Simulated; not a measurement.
# CaZnSi2O6 (C2/c): the host for defect calculations, part 3 of 4

Before any defect goes in: CaZnSi2O6 (C2/c) at rest, and how it screens a charge.

Plane-wave PAW DFT, PBEsol; relaxation of the host's cell and atoms; PAW set soft_1 (the session's first sound run).

So far. Step 3 (Dielectric tensors of the host): The principal values of the electronic dielectric tensor are 3.24, 3.29 and 3.39. The principal values of the static dielectric tensor are 8.80, 9.57 and 11.24.

### Step 6. Defect free supercell relaxed from its symmetric sites

This cell, the one that will hold the defects, is built from the relaxed host. Its coarser k-points can move the atoms a little, so it is relaxed from the symmetric sites, as the reference for the test of stability.

This step: plane-wave PAW DFT, PBEsol; relaxation of the defect-free supercell from its symmetric sites; PAW set soft_1.

pristine.symmetric/input.yaml

```yaml
crystal:
  lattice:
    - [4.9118505836, -4.4640230355, 0.0099564922]
    - [4.9118505836, 4.4640230355, 0.0099564922]
    - [-2.9300546302, 0.0, 10.1041957012]
  atoms:
    - { symbol: Ca, position: [0.2989950433, 0.7010049567, 0.375] }
    - { symbol: Ca, position: [0.7010049567, 0.2989950433, 0.125] }
    - { symbol: Zn, position: [0.9056077211, 0.0943922789, 0.375] }
    - { symbol: Zn, position: [0.0943922789, 0.9056077211, 0.125] }
    - { symbol: Si, position: [0.1929925842, 0.379658229, 0.1151164434] }
    - { symbol: Si, position: [0.620341771, 0.8070074158, 0.1348835566] }
    - { symbol: Si, position: [0.8070074158, 0.620341771, 0.3848835566] }
    - { symbol: Si, position: [0.379658229, 0.1929925842, 0.3651164434] }
    - { symbol: O, position: [0.331884177, 0.3703575571, 0.4976873006] }
    - { symbol: O, position: [0.6296424429, 0.668115823, 0.2523126994] }
    - { symbol: O, position: [0.668115823, 0.6296424429, 0.0023126994] }
    - { symbol: O, position: [0.3703575571, 0.331884177, 0.2476873006] }
    - { symbol: O, position: [0.1098983974, 0.6113922776, 0.1626112502] }
    - { symbol: O, position: [0.3886077224, 0.8901016026, 0.0873887498] }
    - { symbol: O, position: [0.8901016026, 0.3886077224, 0.3373887498] }
    - { symbol: O, position: [0.6113922776, 0.1098983974, 0.4126112502] }
    - { symbol: O, position: [0.2049059436, 0.0258128526, 0.3218595288] }
    - { symbol: O, position: [0.9741871474, 0.7950940564, 0.4281404712] }
    - { symbol: O, position: [0.7950940564, 0.9741871474, 0.1781404712] }
    - { symbol: O, position: [0.0258128526, 0.2049059436, 0.0718595288] }
    - { symbol: Ca, position: [0.2989950433, 0.7010049567, 0.875] }
    - { symbol: Ca, position: [0.7010049567, 0.2989950433, 0.625] }
    - { symbol: Zn, position: [0.9056077211, 0.0943922789, 0.875] }
    - { symbol: Zn, position: [0.0943922789, 0.9056077211, 0.625] }
    - { symbol: Si, position: [0.1929925842, 0.379658229, 0.6151164434] }
    - { symbol: Si, position: [0.620341771, 0.8070074158, 0.6348835566] }
    - { symbol: Si, position: [0.8070074158, 0.620341771, 0.8848835566] }
    - { symbol: Si, position: [0.379658229, 0.1929925842, 0.8651164434] }
    - { symbol: O, position: [0.331884177, 0.3703575571, 0.9976873006] }
    - { symbol: O, position: [0.6296424429, 0.668115823, 0.7523126994] }
    - { symbol: O, position: [0.668115823, 0.6296424429, 0.5023126994] }
    - { symbol: O, position: [0.3703575571, 0.331884177, 0.7476873006] }
    - { symbol: O, position: [0.1098983974, 0.6113922776, 0.6626112502] }
    - { symbol: O, position: [0.3886077224, 0.8901016026, 0.5873887498] }
    - { symbol: O, position: [0.8901016026, 0.3886077224, 0.8373887498] }
    - { symbol: O, position: [0.6113922776, 0.1098983974, 0.9126112502] }
    - { symbol: O, position: [0.2049059436, 0.0258128526, 0.8218595288] }
    - { symbol: O, position: [0.9741871474, 0.7950940564, 0.9281404712] }
    - { symbol: O, position: [0.7950940564, 0.9741871474, 0.6781404712] }
    - { symbol: O, position: [0.0258128526, 0.2049059436, 0.5718595288] }
basis:
  ecutwfc: 420
  xc_grid: 2
hamiltonian:
  xc: pbesol
  pseudopotentials: { kind: paw, paw: { folder: soft_1 }, xc_functional: pbe }
kpoints:
  mp_grid: { grid: [1, 1, 1], shift: [0.25, 0.25, 0.25] }
scf:
  occupations: { method: fermi_dirac, width: 0.01 }
  max_iter: 80
output:
  forces: true
relax:
  f_tol: 0.01
  max_steps: 60
  escape_saddle: false
checkpoint:
  write: "../pristine.symmetric.run"
  compress: false
  write_wavefunctions: false
  write_every: 100000
```

On the command line:

```
$ dft run input.yaml --threads 4 --pin off --max-ram 15073MiB --backend cpu --events-out ev --progress --plain --runs-dir out
```

Numbers of over 12 decimals in the logs are rounded to 6 here.

Log:

```text
[...]
Crystal: 40 atoms, lattice volume = 443.362 Å³
Basis set: ecut = 420 eV, 8653 PW (Γ), exchange–correlation on 90×90×144 points (8 copies of the dense FFT grid, shifted against one another)
Bands: 172, of which v1, the nominal top of the filled ones, is band 132 counted from 1 (131 counted from 0)
Symmetry: 8 space group operations
[...]
k-points: 1
[...]
SCF iter   1: F=—  HF=-38795.300806 eV  |F-HF|=—  |Δ(HF+E_count)|=         —  Δρ=1.03e-1  dr2=5.28e1  ethr=3.10e-3  ⟨swp⟩=8.0  Hψ=861  notcnv=0  defer=15
[...]
SCF iter  11: F=-38777.089487 eV  HF=-38777.089488 eV  |F-HF|=7.87e-7  |Δ(HF+E_count)|=   3.48e-7  Δρ=1.93e-5  dr2=1.15e-6  ethr=9.47e-10  ⟨swp⟩=4.0  Hψ=528  notcnv=0
SCF 1 converged in 11 iterations: F = -38777.089487 eV  dr2 = 1.15e-6
[...]
relax step   1: F+E_penalty+E_count = -38777.08948683 eV  Δ(F+E_penalty+E_count) = +0.000e0 eV  max|allowed force component| = 3.388e-2 eV/Å  Δτ_max = 0.0000 Å  (11 SCF iters, dr2 threshold 2.50e-6 eV, accepted)
[...]
relax step   2: F+E_penalty+E_count = -38777.09029460 eV  Δ(F+E_penalty+E_count) = -8.078e-4 eV  max|allowed force component| = 1.910e-2 eV/Å  Δτ_max = 0.0027 Å  (5 SCF iters, accepted)
relax step   3: F+E_penalty+E_count = -38777.09111809 eV  Δ(F+E_penalty+E_count) = -8.235e-4 eV  max|allowed force component| = 1.692e-2 eV/Å  Δτ_max = 0.0058 Å  (6 SCF iters, accepted)
relax step   4: F+E_penalty+E_count = -38777.09141810 eV  Δ(F+E_penalty+E_count) = -3.000e-4 eV  max|allowed force component| = 1.057e-2 eV/Å  Δτ_max = 0.0050 Å  (6 SCF iters, accepted)
SCF iter   1: F=—  HF=-38777.091557 eV  |F-HF|=—  |Δ(HF+E_count)|=         —  Δρ=2.51e-4  dr2=1.99e-4  ethr=5.78e-7  ⟨swp⟩=5.0  Hψ=368  notcnv=0  defer=35
[...]
SCF iter   5: F=-38777.091524 eV  HF=-38777.091524 eV  |F-HF|=5.60e-9  |Δ(HF+E_count)|=   9.08e-8  Δρ=3.97e-6  dr2=5.98e-8  ethr=3.79e-11  ⟨swp⟩=4.0  Hψ=568  notcnv=0
SCF 5 converged in 5 iterations: F = -38777.091524 eV  dr2 = 5.98e-8
relax step   5: F+E_penalty+E_count = -38777.09152351 eV  Δ(F+E_penalty+E_count) = -1.054e-4 eV  max|allowed force component| = 7.024e-3 eV/Å  Δτ_max = 0.0033 Å  (5 SCF iters, accepted)
SCF converged after 5 iterations
Free energy (F): -38777.091524 eV
[...]
Internal energy: -38777.091524 eV  (E = F + TS)
E sigma→0 (E₀):  -38777.091524 eV
Fermi energy:    9.204724 eV
[...]
--- Forces (eV/Å), atoms counted from 1 ---
  atom   1  Ca     0.00000000    -0.00176836     0.00000000
  atom   2  Ca    -0.00000000     0.00176836    -0.00000000
  atom   3  Zn     0.00000000    -0.00035168     0.00000000
  atom   4  Zn    -0.00000000     0.00035168    -0.00000000
  atom   5  Si     0.00702442     0.00086218    -0.00414120
  atom   6  Si    -0.00702442     0.00086218     0.00414120
  atom   7  Si    -0.00702442    -0.00086218     0.00414120
  atom   8  Si     0.00702442    -0.00086218    -0.00414120
  atom   9  O     -0.00298566     0.00140440     0.00414203
  atom  10  O      0.00298566     0.00140440    -0.00414203
  atom  11  O      0.00298566    -0.00140440    -0.00414203
  atom  12  O     -0.00298566    -0.00140440     0.00414203
  atom  13  O     -0.00327328    -0.00301486     0.00430847
  atom  14  O      0.00327328    -0.00301486    -0.00430847
  atom  15  O      0.00327328     0.00301486    -0.00430847
  atom  16  O     -0.00327328     0.00301486     0.00430847
  atom  17  O     -0.00241581    -0.00091647     0.00179497
  atom  18  O      0.00241581    -0.00091647    -0.00179497
  atom  19  O      0.00241581     0.00091647    -0.00179497
  atom  20  O     -0.00241581     0.00091647     0.00179497
  atom  21  Ca     0.00000000    -0.00176836     0.00000000
  atom  22  Ca    -0.00000000     0.00176836    -0.00000000
  atom  23  Zn     0.00000000    -0.00035168     0.00000000
  atom  24  Zn    -0.00000000     0.00035168    -0.00000000
  atom  25  Si     0.00702442     0.00086218    -0.00414120
  atom  26  Si    -0.00702442     0.00086218     0.00414120
  atom  27  Si    -0.00702442    -0.00086218     0.00414120
  atom  28  Si     0.00702442    -0.00086218    -0.00414120
  atom  29  O     -0.00298566     0.00140440     0.00414203
  atom  30  O      0.00298566     0.00140440    -0.00414203
  atom  31  O      0.00298566    -0.00140440    -0.00414203
  atom  32  O     -0.00298566    -0.00140440     0.00414203
  atom  33  O     -0.00327328    -0.00301486     0.00430847
  atom  34  O      0.00327328    -0.00301486    -0.00430847
  atom  35  O      0.00327328     0.00301486    -0.00430847
  atom  36  O     -0.00327328     0.00301486     0.00430847
  atom  37  O     -0.00241581    -0.00091647     0.00179497
  atom  38  O      0.00241581    -0.00091647    -0.00179497
  atom  39  O      0.00241581     0.00091647    -0.00179497
  atom  40  O     -0.00241581     0.00091647     0.00179497
  max |Σ_I F_I| component: 1.73e-18 eV/Å
--- Relaxed structure (5 steps of the walk, 5 accepted, 0 SCFs on fresh bases) ---
  F+E_penalty+E_count = -38777.09152351 eV   max|allowed force component| = 7.024e-3 eV/Å
  atoms:
    - { symbol: Ca, position: [0.298876, 0.701124, 0.375] }
    - { symbol: Ca, position: [0.701124, 0.298876, 0.125] }
    - { symbol: Zn, position: [0.905704, 0.094296, 0.375] }
    - { symbol: Zn, position: [0.094296, 0.905704, 0.125] }
    - { symbol: Si, position: [0.192787, 0.379438, 0.115510] }
    - { symbol: Si, position: [0.620562, 0.807213, 0.134490] }
    - { symbol: Si, position: [0.807213, 0.620562, 0.384490] }
    - { symbol: Si, position: [0.379438, 0.192787, 0.365510] }
    - { symbol: O, position: [0.333069, 0.369090, 0.498788] }
    - { symbol: O, position: [0.630910, 0.666931, 0.251212] }
    - { symbol: O, position: [0.666931, 0.630910, 0.001212] }
    - { symbol: O, position: [0.369090, 0.333069, 0.248788] }
    - { symbol: O, position: [0.109362, 0.611382, 0.161866] }
    - { symbol: O, position: [0.388618, 0.890638, 0.088134] }
    - { symbol: O, position: [0.890638, 0.388618, 0.338134] }
    - { symbol: O, position: [0.611382, 0.109362, 0.411866] }
    - { symbol: O, position: [0.204694, 0.025649, 0.322141] }
    - { symbol: O, position: [0.974351, 0.795306, 0.427859] }
    - { symbol: O, position: [0.795306, 0.974351, 0.177859] }
    - { symbol: O, position: [0.025649, 0.204694, 0.072141] }
    - { symbol: Ca, position: [0.298876, 0.701124, 0.875] }
    - { symbol: Ca, position: [0.701124, 0.298876, 0.625] }
    - { symbol: Zn, position: [0.905704, 0.094296, 0.875] }
    - { symbol: Zn, position: [0.094296, 0.905704, 0.625] }
    - { symbol: Si, position: [0.192787, 0.379438, 0.615510] }
    - { symbol: Si, position: [0.620562, 0.807213, 0.634490] }
    - { symbol: Si, position: [0.807213, 0.620562, 0.884490] }
    - { symbol: Si, position: [0.379438, 0.192787, 0.865510] }
    - { symbol: O, position: [0.333069, 0.369090, 0.998788] }
    - { symbol: O, position: [0.630910, 0.666931, 0.751212] }
    - { symbol: O, position: [0.666931, 0.630910, 0.501212] }
    - { symbol: O, position: [0.369090, 0.333069, 0.748788] }
    - { symbol: O, position: [0.109362, 0.611382, 0.661866] }
    - { symbol: O, position: [0.388618, 0.890638, 0.588134] }
    - { symbol: O, position: [0.890638, 0.388618, 0.838134] }
    - { symbol: O, position: [0.611382, 0.109362, 0.911866] }
    - { symbol: O, position: [0.204694, 0.025649, 0.822141] }
    - { symbol: O, position: [0.974351, 0.795306, 0.927859] }
    - { symbol: O, position: [0.795306, 0.974351, 0.677859] }
    - { symbol: O, position: [0.025649, 0.204694, 0.572141] }
```

It took 8.2 s on 4 threads of Arm Neoverse V2, shared host; peak memory 0.72 GiB.

The steps of the relaxation:

| step | energy less that of the first step (eV) | largest force component (eV/Å) |
| --- | --- | --- |
| 1 | 0.0000 | 0.0339 |
| 2 | -0.0008 | 0.0191 |
| 3 | -0.0016 | 0.0169 |
| 4 | -0.0019 | 0.0106 |
| 5 | -0.0020 | 0.0070 |

Forces are held to the 8 operations that the run works with; a distortion that breaks them can't arise in this run.

The atoms that moved most (Å):

| atom | dx | dy | dz | length |
| --- | --- | --- | --- | --- |
| O32 | -0.004 | 0.011 | 0.011 | 0.016 |
| O9 | -0.004 | -0.011 | 0.011 | 0.016 |
| O31 | 0.004 | 0.011 | -0.011 | 0.016 |
| O30 | 0.004 | -0.011 | -0.011 | 0.016 |
| O12 | -0.004 | 0.011 | 0.011 | 0.016 |
| O11 | 0.004 | 0.011 | -0.011 | 0.016 |
| O10 | 0.004 | -0.011 | -0.011 | 0.016 |
| O29 | -0.004 | -0.011 | 0.011 | 0.016 |

The relaxed structure:

```xyz
40
Lattice="4.9119 -4.4640 0.0100 4.9119 4.4640 0.0100 -2.9301 0.0000 10.1042" Properties=species:S:1:pos:R:3 pbc="T T T"
Ca    3.8131    1.7956    3.7990
Ca    4.5456   -1.7956    1.2730
Zn    3.8131   -3.6221    3.7990
Zn    4.5456    3.6221    1.2730
Si    2.4722    0.8332    1.1728
Si    6.6190    0.8332    1.3731
Si    5.8864   -0.8332    3.8992
Si    1.7397   -0.8332    3.6989
O     1.9874    0.1608    5.0468
O     5.6387    0.1608    2.5512
O     6.3713   -0.1608    0.0252
O     2.7199   -0.1608    2.5208
O     3.0659    2.2410    1.6427
O     6.0253    2.2410    0.9033
O     5.2928   -2.2410    3.4293
O     2.3334   -2.2410    4.1688
O     0.1875   -0.7993    3.2573
O     7.4386   -0.7993    4.3408
O     8.1712    0.7993    1.8147
O     0.9200    0.7993    0.7312
Ca    2.3481    1.7956    8.8511
Ca    3.0806   -1.7956    6.3251
Zn    2.3481   -3.6221    8.8511
Zn    3.0806    3.6221    6.3251
Si    1.0072    0.8332    6.2249
Si    5.1539    0.8332    6.4252
Si    4.4214   -0.8332    8.9513
Si    0.2747   -0.8332    8.7510
O     0.5224    0.1608   10.0989
O     4.1737    0.1608    7.6033
O     4.9062   -0.1608    5.0773
O     1.2549   -0.1608    7.5729
O     1.6009    2.2410    6.6948
O     4.5603    2.2410    5.9554
O     3.8277   -2.2410    8.4814
O     0.8684   -2.2410    9.2209
O    -1.2775   -0.7993    8.3094
O     5.9736   -0.7993    9.3929
O     6.7061    0.7993    6.8668
O    -0.5450    0.7993    5.7833
```

[end of part 3 of 4]

[Logs are printed without paths, hosts, clocks, repeated set-up lines and the standing remarks that a program may print on its own settings, such as how far it seeks lower states.]

[Hosts, paths, dates, database ids (printed as entryN), source tags and the programs' standing remarks are cut or masked in the printed files.]

[Runs of the host that timed out are not shown.]

[For some hosts the program warned that the k-mesh of the response run may be too coarse for force constants and the static dielectric constant; such warnings are not always shown.]
